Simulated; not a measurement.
Bi2Te2Pb2S3 (Saddlebackite 9 layer), space group P-3m1: Im ε against photon energy.

Level of theory: DFT, PBE, plane-wave PAW, default files, scalar-relativistic, independent-particle optical response without local fields. Run with response mesh 9×9×2, line width 0.15 eV, cutoff 420 eV, fixed occupations. Excitons and phonon-assisted transitions are missing, and so are local fields; PBE gaps are as a rule too small, which pulls the onset down and ε∞ up, while the missing spin-orbit coupling works the other way with such heavy atoms.

Im ε against photon energy; read off at these points:

```
photon energy (eV)  E ∥ x or y   E ∥ z
             0.000           0       0
             0.250     0.00198  0.0739
             0.500      0.0927   0.753
             0.750       0.527    1.01
             1.000        1.55    1.41
             1.250        3.75    4.54
             1.500        9.04    8.48
             1.750        16.0    8.50
             2.000        30.2    12.9
             2.250        45.5    26.7
             2.350        46.8    33.5
             2.500        45.0    45.8
             2.600        41.5    50.0
             2.750        33.8    45.2
             3.000        23.2    31.9
             3.250        19.3    24.2
             3.500        15.5    16.9
             3.750        11.5    12.4
             4.000        8.62    9.13
             4.250        6.47    6.83
             4.500        4.93    5.12
             4.750        4.24    4.08
             5.000        3.50    3.32
             5.250        3.18    2.80
             5.500        2.86    2.48
             5.750        2.44    2.35
             6.000        2.30    2.40
             6.250        2.35    2.50
             6.500        2.44    2.83
             6.750        2.75    2.70
             7.000        3.32    3.28
             7.250        4.67    4.19
             7.500        4.96    4.36
             7.750        4.29    4.34
             8.000        3.68    4.23
             8.250        3.27    4.09
             8.500        3.03    3.75
             8.750        2.62    2.96
             9.000        2.35    2.42
             9.250        2.24    2.25
             9.500        2.13    2.11
             9.750        1.89    1.98
            10.000        1.70    1.87
```

**Question.** What are the main numbers here, and why do they look so?

Light drives vertical transitions, so the absorption sets in only above the least direct gap, 0.38 eV, apart from the broadening. The Im ε (E ∥ x or y) has its highest peak at 2.35 eV. It passes 3 % of its top at 1 eV.

Run time: 2.6 min on 4 threads of AMD EPYC 9R14 (Zen 4), shared host (SCF and optical response, PBE, Bi2Te2Pb2S3, 9 atoms, k-mesh 6×6×2, cutoff 420 eV, dense mesh 9×9×2).

[Logs are printed without paths, hosts, clocks, repeated set-up lines and the standing remarks that a program may print on its own settings, such as how far it seeks lower states.]

[Hosts, paths, dates, database ids (printed as entryN), source tags and the programs' standing remarks are cut or masked in the printed files.]
